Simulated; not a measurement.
# The self-interstitial Al_i (4-fold void) in AlN (F-43m) at charge +1, part 2 of 2

How does the lattice of AlN (F-43m) respond to Al_i (4-fold void) at charge +1, and which states lie at the filling edge? The model is a cell of 54 host atoms with 1 Al put in.

Plane-wave PAW DFT, r2SCAN and PBEsol; relaxation and single points of a defect supercell at fixed charge in a uniform background.

So far: The structure; Relaxing the atoms, r2SCAN.

## (3) Single point

Level of this step: plane-wave PAW DFT, r2SCAN; single point of a charged defect supercell on the structure relaxed with r2SCAN; PAW set soft_1.

Defect states can disperse in a cell of this size, so the energy is taken again at a 2×2×2 shifted mesh, on the relaxed structure. This run also reports how far each state near the gap is spread.

The sampling is now a 2×2×2 shifted mesh.

qp1.point/input.yaml

```yaml
crystal:
  checkpoint: "../qp1.relax.run"
  host: checkpoint
total_charge: 1
basis:
  ecutwfc: 500
  xc_grid: 2
hamiltonian:
  xc: r2scan
  pseudopotentials: { kind: paw, paw: { folder: soft_1 } }
kpoints:
  mp_grid: { grid: [2, 2, 2], shift: [0.5, 0.5, 0.5] }
scf:
  occupations: { method: fermi_dirac, width: 0.01 }
  max_iter: 100
output:
  forces: true
  eigenvalues: true
  charged_corrections:
    epsilon: 4.64
    static_epsilon: 8.51
    defect_position: [0.25, 0.916667, 0.25]
  eigenstates: { localisation: true }
  populations: true
  band_densities: [{ bands: [v1, v1] }, { bands: [c1, c1] }]
  write_density: true
  write_potential: true
  volumetric_format: npy
checkpoint:
  read: "../qp1.relax.run"
  write: "../qp1.point.run"
  compress: false
  write_wavefunctions: false
  write_every: 100000
```

On the command line:

```
$ dft run input.yaml --threads 4 --pin off --max-ram 7536MiB --backend cpu --events-out ev --progress --plain --runs-dir out
```

Numbers of over 12 decimals in the logs are rounded to 6 here.

The log of the run:

```text
[...]
crystal.checkpoint: the structure is that of <dir>, a `relax` run, at its step 19: its result, under r2scan at a charge of 1 e; 55 atoms read, 0 with a starting moment; crystal.structure_sha256 for this input is
[...]
Crystal: 55 atoms, lattice volume = 563.102 Å³
Basis set: ecut = 500 eV, 14331 PW (Γ), exchange–correlation on 144×144×144 points (8 copies of the dense FFT grid, shifted against one another)
Bands: 164, of which v1, the nominal top of the filled ones, is band 109 counted from 1 (108 counted from 0)
Symmetry: 1 space group operations
[...]
k-points: 4 of 8 (time reversal used)
[...]
Stability of the state it starts from, as read at its close in the unpolarized treatment: not read negative (Ritz values of 1 − χ₀K, real part plus size of imaginary part, from 1.0 to 1.7, by its mixing steps under no symmetry)
[...]
SCF iter   7: F=-25607.259088 eV  HF=-25607.259088 eV  |F-HF|=1.09e-8  |Δ(HF+E_count)|=   6.15e-8  Δρ=2.28e-6  dr2=2.96e-8  dr2_τ=3.93e-9  ethr=4.59e-11  ⟨swp⟩=16.5  Hψ=4689  notcnv=0
SCF 1 converged in 7 iterations: F = -25607.259088 eV  dr2 = 2.96e-8
[...]
SCF converged after 7 iterations
Free energy (F): -25607.259088 eV
[...]
Internal energy: -25607.259088 eV  (E = F + TS)
E sigma→0 (E₀):  -25607.259088 eV
Fermi energy:    10.621402 eV
[...]
--- Forces (eV/Å), atoms counted from 1 ---
  atom   1  Al     0.05706724     0.04627269     0.03889131
  atom   2  N      0.00939578    -0.13871524    -0.10354626
  atom   3  Al     0.01169398     0.00440757     0.01698713
  atom   4  N     -0.01287915    -0.04936565     0.08333782
  [... 11 atoms left out ...]
  atom  16  N     -0.09286978    -0.08969229    -0.10036848
  [... 3 atoms left out ...]
  atom  20  N      0.16253704     0.16329793     0.16551457
  atom  21  Al     0.08385348     0.08453371    -0.01960791
  [... 10 atoms left out ...]
  atom  32  N     -0.14121872     0.00971647    -0.10700157
  atom  33  Al     0.00342133     0.00666271     0.01777089
  atom  34  N     -0.05469807    -0.01628253     0.08042681
  [... 20 atoms left out ...]
  atom  55  Al     0.06653553     0.06828962    -0.09060375
  max |Σ_I F_I| component: 1.31e-2 eV/Å
--- Charged-cell corrections in eV (Makov–Payne, q = +1.000 e, ε = 4.640 of the electrons, 8.510 with the ions) ---
[...]
E_corr1          = +0.542727  (monopole, q²α_M/2εL)
  F Makov-Payne    = n/a  (the rows are of the electrons' constant alone; dft place-levels tells what screens the charge)
[...]
--- Band table (eV) ---
[...]
[... further k-points left out ...]
--- Löwdin populations: 55 sites ---
  site symbol       q [e]
     0     Al      1.8834
     1      N      5.9809
     2     Al      1.9242
     3      N      6.0312
  [... 11 atoms left out ...]
    15      N      6.0262
  [... 3 atoms left out ...]
    19      N      6.0214
    20     Al      2.0299
  [... 10 atoms left out ...]
    31      N      5.9811
    32     Al      1.9244
    33      N      6.0315
  [... 20 atoms left out ...]
    54     Al      2.3790
  spilling = 0.008468 (of n_electrons = 218.000000)
--- Band densities, each state counted as filled ---
  window                                       electrons  max residual (eV)  cut levels
  bands: [v1, v1]                               2.000000             2.8e-9           0
  bands: [c1, c1]                               2.000000             4.4e-4           0
```

The job ended after 38 s (4 threads of Arm Neoverse V2, shared host; peak memory 2.5 GiB; 2.3 min of CPU time).

Under r2SCAN at a 2×2×2 shifted mesh the largest force component on this structure is 0.17 eV/Å, so it isn't at rest in these settings.

States next to the filling edge at the first k-point, on the run's own zero (eigenstates.tsv). The participation number counts the atoms that a state is spread over, of 55; bands count from 0.

```
spin  band  energy (eV)  occupation  participation  largest share on  share
both   103        6.644        2.00           27.6               N18   0.08
both   104        6.744        2.00           26.0               N48   0.07
both   105        6.804        2.00           23.4               N48   0.09
both   106        6.903        2.00           20.3               N30   0.10
both   107        7.058        2.00           14.6               N20   0.14
both   108        9.762        2.00            9.1              Al55   0.25
both   109       11.579        0.00           26.1              Al21   0.12
both   110       11.989        0.00           44.6              Al21   0.06
both   111       12.115        0.00           49.9               Al3   0.03
both   112       12.118        0.00           40.2              Al19   0.08
both   113       12.475        0.00           41.9              Al21   0.07
```

Under r2SCAN at the first k-point of a 2×2×2 shifted mesh, the highest filled state is spread over 9 of 55 atoms, and the lowest empty one, 1.82 eV above it, is spread over 26 of 55 atoms.

Löwdin populations of the atoms near the centre, and their excess over far atoms of the same element, which can also hold differences between inequivalent host sites (the log counts sites from 0):

```
atom  distance from the centre (Å)  electrons  excess
Al55                          0.62      2.379   0.507
Al33                          1.92      1.924   0.052
 Al3                          1.93      1.924   0.052
Al21                          2.02      2.030   0.158
 N32                          2.11      5.981  -0.058
  N2                          2.11      5.981  -0.059
 N16                          2.30      6.026  -0.013
 N20                          2.36      6.021  -0.018
```

Smooth density of the highest filled band in the ac plane at fractional y = 0.917, through the centre, with atoms of Al within 0.45 Å of it.

Values in Å⁻³, 13 rows by 16 columns, each cell a mean:
```
0.00 0.00 0.00 0.00 0.00 0.00 0.00 0.00 0.00 0.00 0.00 0.00 0.00 0.00 0.00 0.00
0.00 0.00 0.00 0.00 0.00 0.00 0.00 0.00 0.00 0.00 0.00 0.00 0.00 0.00 0.00 0.00
0.00 0.00 0.00 0.00 0.00 0.00 0.00 0.00 0.00 0.00 0.00 0.00 0.00 0.00 0.00 0.00
0.00 0.00 0.00 0.00 0.00 0.00 0.00 0.00 0.00 0.00 0.00 0.00 0.00 0.00 0.00 0.00
0.00 0.00 0.00 0.00 0.00 0.00 0.00 0.00 0.00 0.00 0.00 0.00 0.00 0.00 0.00 0.00
0.00 0.00 0.00 0.01 0.01 0.00 0.00 0.00 0.00 0.00 0.00 0.00 0.00 0.00 0.00 0.00
0.00 0.00 0.00 0.00 0.01 0.01 0.00 0.00 0.00 0.00 0.00 0.00 0.00 0.00 0.00 0.00
0.00 0.01 0.03 0.04 0.03 0.00 0.00 0.00 0.00 0.00 0.00 0.00 0.00 0.00 0.00 0.00
0.00 0.02 0.10 0.19 0.21 0.11 0.02 0.00 0.00 0.00 0.00 0.00 0.00 0.00 0.00 0.00
0.00 0.01 0.06 0.16 0.19 0.17 0.07 0.01 0.00 0.00 0.00 0.00 0.00 0.00 0.00 0.00
0.00 0.00 0.00 0.02 0.02 0.03 0.03 0.01 0.00 0.00 0.00 0.00 0.00 0.00 0.00 0.00
0.00 0.00 0.00 0.00 0.00 0.00 0.00 0.00 0.00 0.00 0.00 0.00 0.00 0.00 0.00 0.00
0.00 0.00 0.00 0.00 0.00 0.00 0.00 0.00 0.00 0.00 0.00 0.00 0.00 0.00 0.00 0.00
```
Columns run along a (9.3 Å), rows up along c (9.3 Å). Atoms in or near the plane, at fractional coordinates: Al at (0.30, 0.40), Al at (0.29, 0.18).

Smooth density of the lowest empty band in the ac plane at fractional y = 0.917, through the centre, with atoms of Al within 0.45 Å of it.

Ten steps, logarithmic in the rise over the least value, from '0' (0.000 Å⁻³) to '9' (0.093 Å⁻³), each cell a mean:
```
32245666642223322212445554
42234667764333333211345554
43113567776444433210134555
42101356666433333210013444
32000124555422333210001234
21123322344311222210111122
11456665222221222101233232
22567887632333333212444443
32578999863333444322455544
32368999985334444432355554
42146899986323444432245555
42114789986312344432123454
32001467775201233332002344
21000233332101122221001222
00111222212222211101112221
21223344444433332101223333
32234445554444433211233444
32123444554444444321233444
32112332234334444321123444
32101221112223344331012344
32100133210011234321001233
21110123432000123221111122
01233322333100111112233321
11245554322211222102344443
```
Columns run along a (9.3 Å), rows up along c (9.3 Å). Atoms in or near the plane, at fractional coordinates: Al at (0.30, 0.40), Al at (0.29, 0.18).

Valence density in the ac plane at fractional y = 0.917, through the centre, with atoms of Al within 0.45 Å of it. It is the smooth field of the valence electrons, not physical close to the nuclei.

Ten even steps from '_' (0.05 e/Å³) to '@' (0.48 e/Å³), each cell a mean:
```
::----::..____..--**##++--..____..::----::..______..
..::::::..______..------::..______..::::::..________
....::::..______....::::....________..::::....______
....::::::....................____......::::........
::::::::::::::::::::::..........::::::::::::::::::::
----::::::::::--====--::......::--==--::::::::::----
====--::....::--==++==--......::--++++==::......::--
--==--::......::--==++--::......::==++==--........::
::----::..__....::------::..____..::------..______..
..::::::..........::::::..________..::::::....______
....::::::........::::::....________....::....______
....::::::::::..::::::::::....______....::::........
::::::::::::::....::--::::::....::::::..::::::::::::
--::::::::::::......::::::::::::------::::::::::----
----------======::::::::::....::--====--::......::--
----====++**####**==--::....__..::======--........::
::----==**##@@@@@@**--::..______..::------..______..
....::--++******##**==::__________..::::::..________
__....::--==--::::----::____________..::::..________
......::::--::..__..::::..________......::::........
::::::::::------::::::::::......::::::..::::::::::::
----::::::::--++****==--::::..::------::::::::::::--
====--::..::::++%%@@##==::::::::--====--::......::--
--==--::......--**@@@@++--......::--====::........::
```
Columns run along a (9.3 Å), rows up along c (9.3 Å). Atoms in or near the plane, at fractional coordinates: Al at (0.30, 0.40), Al at (0.29, 0.18).

## (4) Single point on the relaxed structure, PBEsol

PBEsol on the same structure is run to see how far the result rests on the functional, though not on the errors that semilocal functionals share.

qp1.pbesol/input.yaml

```yaml
crystal:
  checkpoint: "../qp1.relax.run"
  host: checkpoint
total_charge: 1
basis:
  ecutwfc: 420
  xc_grid: 2
hamiltonian:
  xc: pbesol
  pseudopotentials: { kind: paw, paw: { folder: soft_1 }, xc_functional: pbe }
kpoints:
  mp_grid: { grid: [2, 2, 2], shift: [0.5, 0.5, 0.5] }
scf:
  occupations: { method: fermi_dirac, width: 0.01 }
  max_iter: 100
output:
  forces: true
  eigenvalues: true
  charged_corrections:
    epsilon: 4.64
    static_epsilon: 8.51
    defect_position: [0.25, 0.916667, 0.25]
checkpoint:
  write: "../qp1.pbesol.run"
  compress: false
  write_wavefunctions: false
  write_every: 100000
```

The log of the run:

```text
[...]
Crystal: 55 atoms, lattice volume = 563.102 Å³
Basis set: ecut = 420 eV, 10969 PW (Γ), exchange–correlation on 128×128×128 points (8 copies of the dense FFT grid, shifted against one another)
Bands: 164, of which v1, the nominal top of the filled ones, is band 109 counted from 1 (108 counted from 0)
Symmetry: 1 space group operations
[...]
k-points: 4 of 8 (time reversal used)
[...]
SCF iter   1: F=—  HF=-25024.452166 eV  |F-HF|=—  |Δ(HF+E_count)|=         —  Δρ=1.36e-1  dr2=1.29e2  ethr=3.10e-3  ⟨swp⟩=5.2  Hψ=2676  notcnv=0  defer=130
[...]
SCF iter   5: F=—  HF=-24984.043026 eV  |F-HF|=—  |Δ(HF+E_count)|=   2.55e-3  Δρ=4.06e-4  dr2=7.86e-4  ethr=5.56e-6  ⟨swp⟩=2.8  Hψ=1014  notcnv=0  defer=47
[...]
Internal energy: -24984.043423 eV  (E = F + TS)
E sigma→0 (E₀):  -24984.043423 eV
Fermi energy:    10.279573 eV
[...]
--- Forces (eV/Å), atoms counted from 1 ---
  atom   1  Al     0.06728446     0.05390248     0.03109245
  atom   2  N      0.06927658    -0.04925914    -0.13808769
  atom   3  Al     0.09059538    -0.16662461    -0.10955381
  atom   4  N     -0.23795678    -0.13700979     0.12534057
  [... 11 atoms left out ...]
  atom  16  N     -0.09599265    -0.09272811     0.05605508
  [... 3 atoms left out ...]
  atom  20  N      0.18374523     0.18473901     0.22099474
  atom  21  Al     0.31111708     0.31090504     0.10282563
  [... 10 atoms left out ...]
  atom  32  N     -0.05035058     0.07089240    -0.14247856
  atom  33  Al    -0.16750609     0.08594046    -0.10951964
  atom  34  N     -0.14250518    -0.24062068     0.12262977
  [... 20 atoms left out ...]
  atom  55  Al     0.25725068     0.25796545    -0.31419875
  max |Σ_I F_I| component: 2.53e-5 eV/Å
[...]
E_corr1          = +0.542727  (monopole, q²α_M/2εL)
[...]
--- Band table (eV) ---
[...]
[... further k-points left out ...]
[key lines of the parts left out:]
SCF converged after 8 iterations
Free energy (F): -24984.043423 eV
```

Wall time 16 s (4 threads); peak memory 1.8 GiB; 63 s of CPU time.

Under PBEsol at a 2×2×2 shifted mesh the largest force component on this structure is 0.33 eV/Å, so it isn't at rest in these settings. Filled and empty levels lie 0.80 eV apart.

From the caveats of place-levels on the r2SCAN run of this state at a 2×2×2 shifted mesh, each cut to its opening words:

- charge +1: it parts from the run at its places by a charge that spreads by about 2.2 Å along one vector (1.3 Å or more is wide), by its potential at epsilon 4.64, taken [...]
- charge +1: its alignment with the host at atomic sites is doubtful: the mean over the far sites moves by -0.0856 eV from their farther parts to their nearer, more than [...]
- charge +1: the far atoms show a dipole or second moment of the defect's charge, for which the correction takes or leaves out 0.424 eV: further moments aren't read, and [...]
- charge +1: its sublattices stand up to 0.0121 Å off the host's, which by the two runs' forces adds about -0.02 eV to its energy against the host's, and moves the band [...]

## (5) Summary of results

```
charge                                                                 : +1
total moment                                                           : none, the run has no spin polarisation
energy gained in the first finished relaxation of this state as set up : 9.45 eV, from the start as set up
largest displacement from the places given at the start (r2SCAN)       : 0.70 Å
neighbours of Al55 (r2SCAN)                                            : N 1.78, N 1.94, N 1.94, Al 2.05, Al 2.21, Al 2.33, Al 2.33 Å
highest filled state at the first k-point                              : spread over 9 of 55 atoms
lowest empty state at the first k-point                                : 1.82 eV above it, spread over 26 of 55 atoms
```

**Reading.** At charge +1 the cell relaxes by 9.45 eV from its start (a figure that depends in part on that start) in its first finished relaxation; after the last one (r2SCAN) atoms stand up to 0.70 Å from the places given at the start; at the first k-point the highest filled state is spread over 9 of 55 atoms and the lowest empty one lies 1.82 eV above it. place-levels (r2SCAN) holds charge +1 at 0 μB, and puts (+2/+1) at 4.35 eV (no change of the lowest state) and (+1/0) at 2.42 eV (no change of the lowest state) above the valence top, with a gap of 3.92 eV. The energy fell by 9.446 eV from the randomly displaced start; against the sites as typed, Al19 ends farthest off, by 0.70 Å, once the mean shift is taken out. Al55 ends 0.62 Å from where it was put, so the defect's name tells the start alone. Under r2SCAN at a 2×2×2 shifted mesh the largest force component on this structure is 0.17 eV/Å, so it isn't at rest in these settings. Against a neutral run at the same places, place-levels reads the difference in charge as wide (2.15 Å where it is widest against the cell, wide from 1.31 Å); the carrier so read can be that of either run. Limits: r2SCAN makes the gap too small and tends to spread out bound carriers; force components of up to 0.17 eV/Å remain in a run at the final settings.

[Logs are printed without paths, hosts, clocks, repeated set-up lines and the standing remarks that a program may print on its own settings, such as how far it seeks lower states.]

[Hosts, paths, dates, database ids (printed as entryN), source tags and the programs' standing remarks are cut or masked in the printed files.]

[A defect's name tells the site on which it was built; relaxed atoms can leave that site.]

[For some hosts the program warned that the k-mesh of the response run may be too coarse for force constants and the static dielectric constant; such warnings are not shown here.]
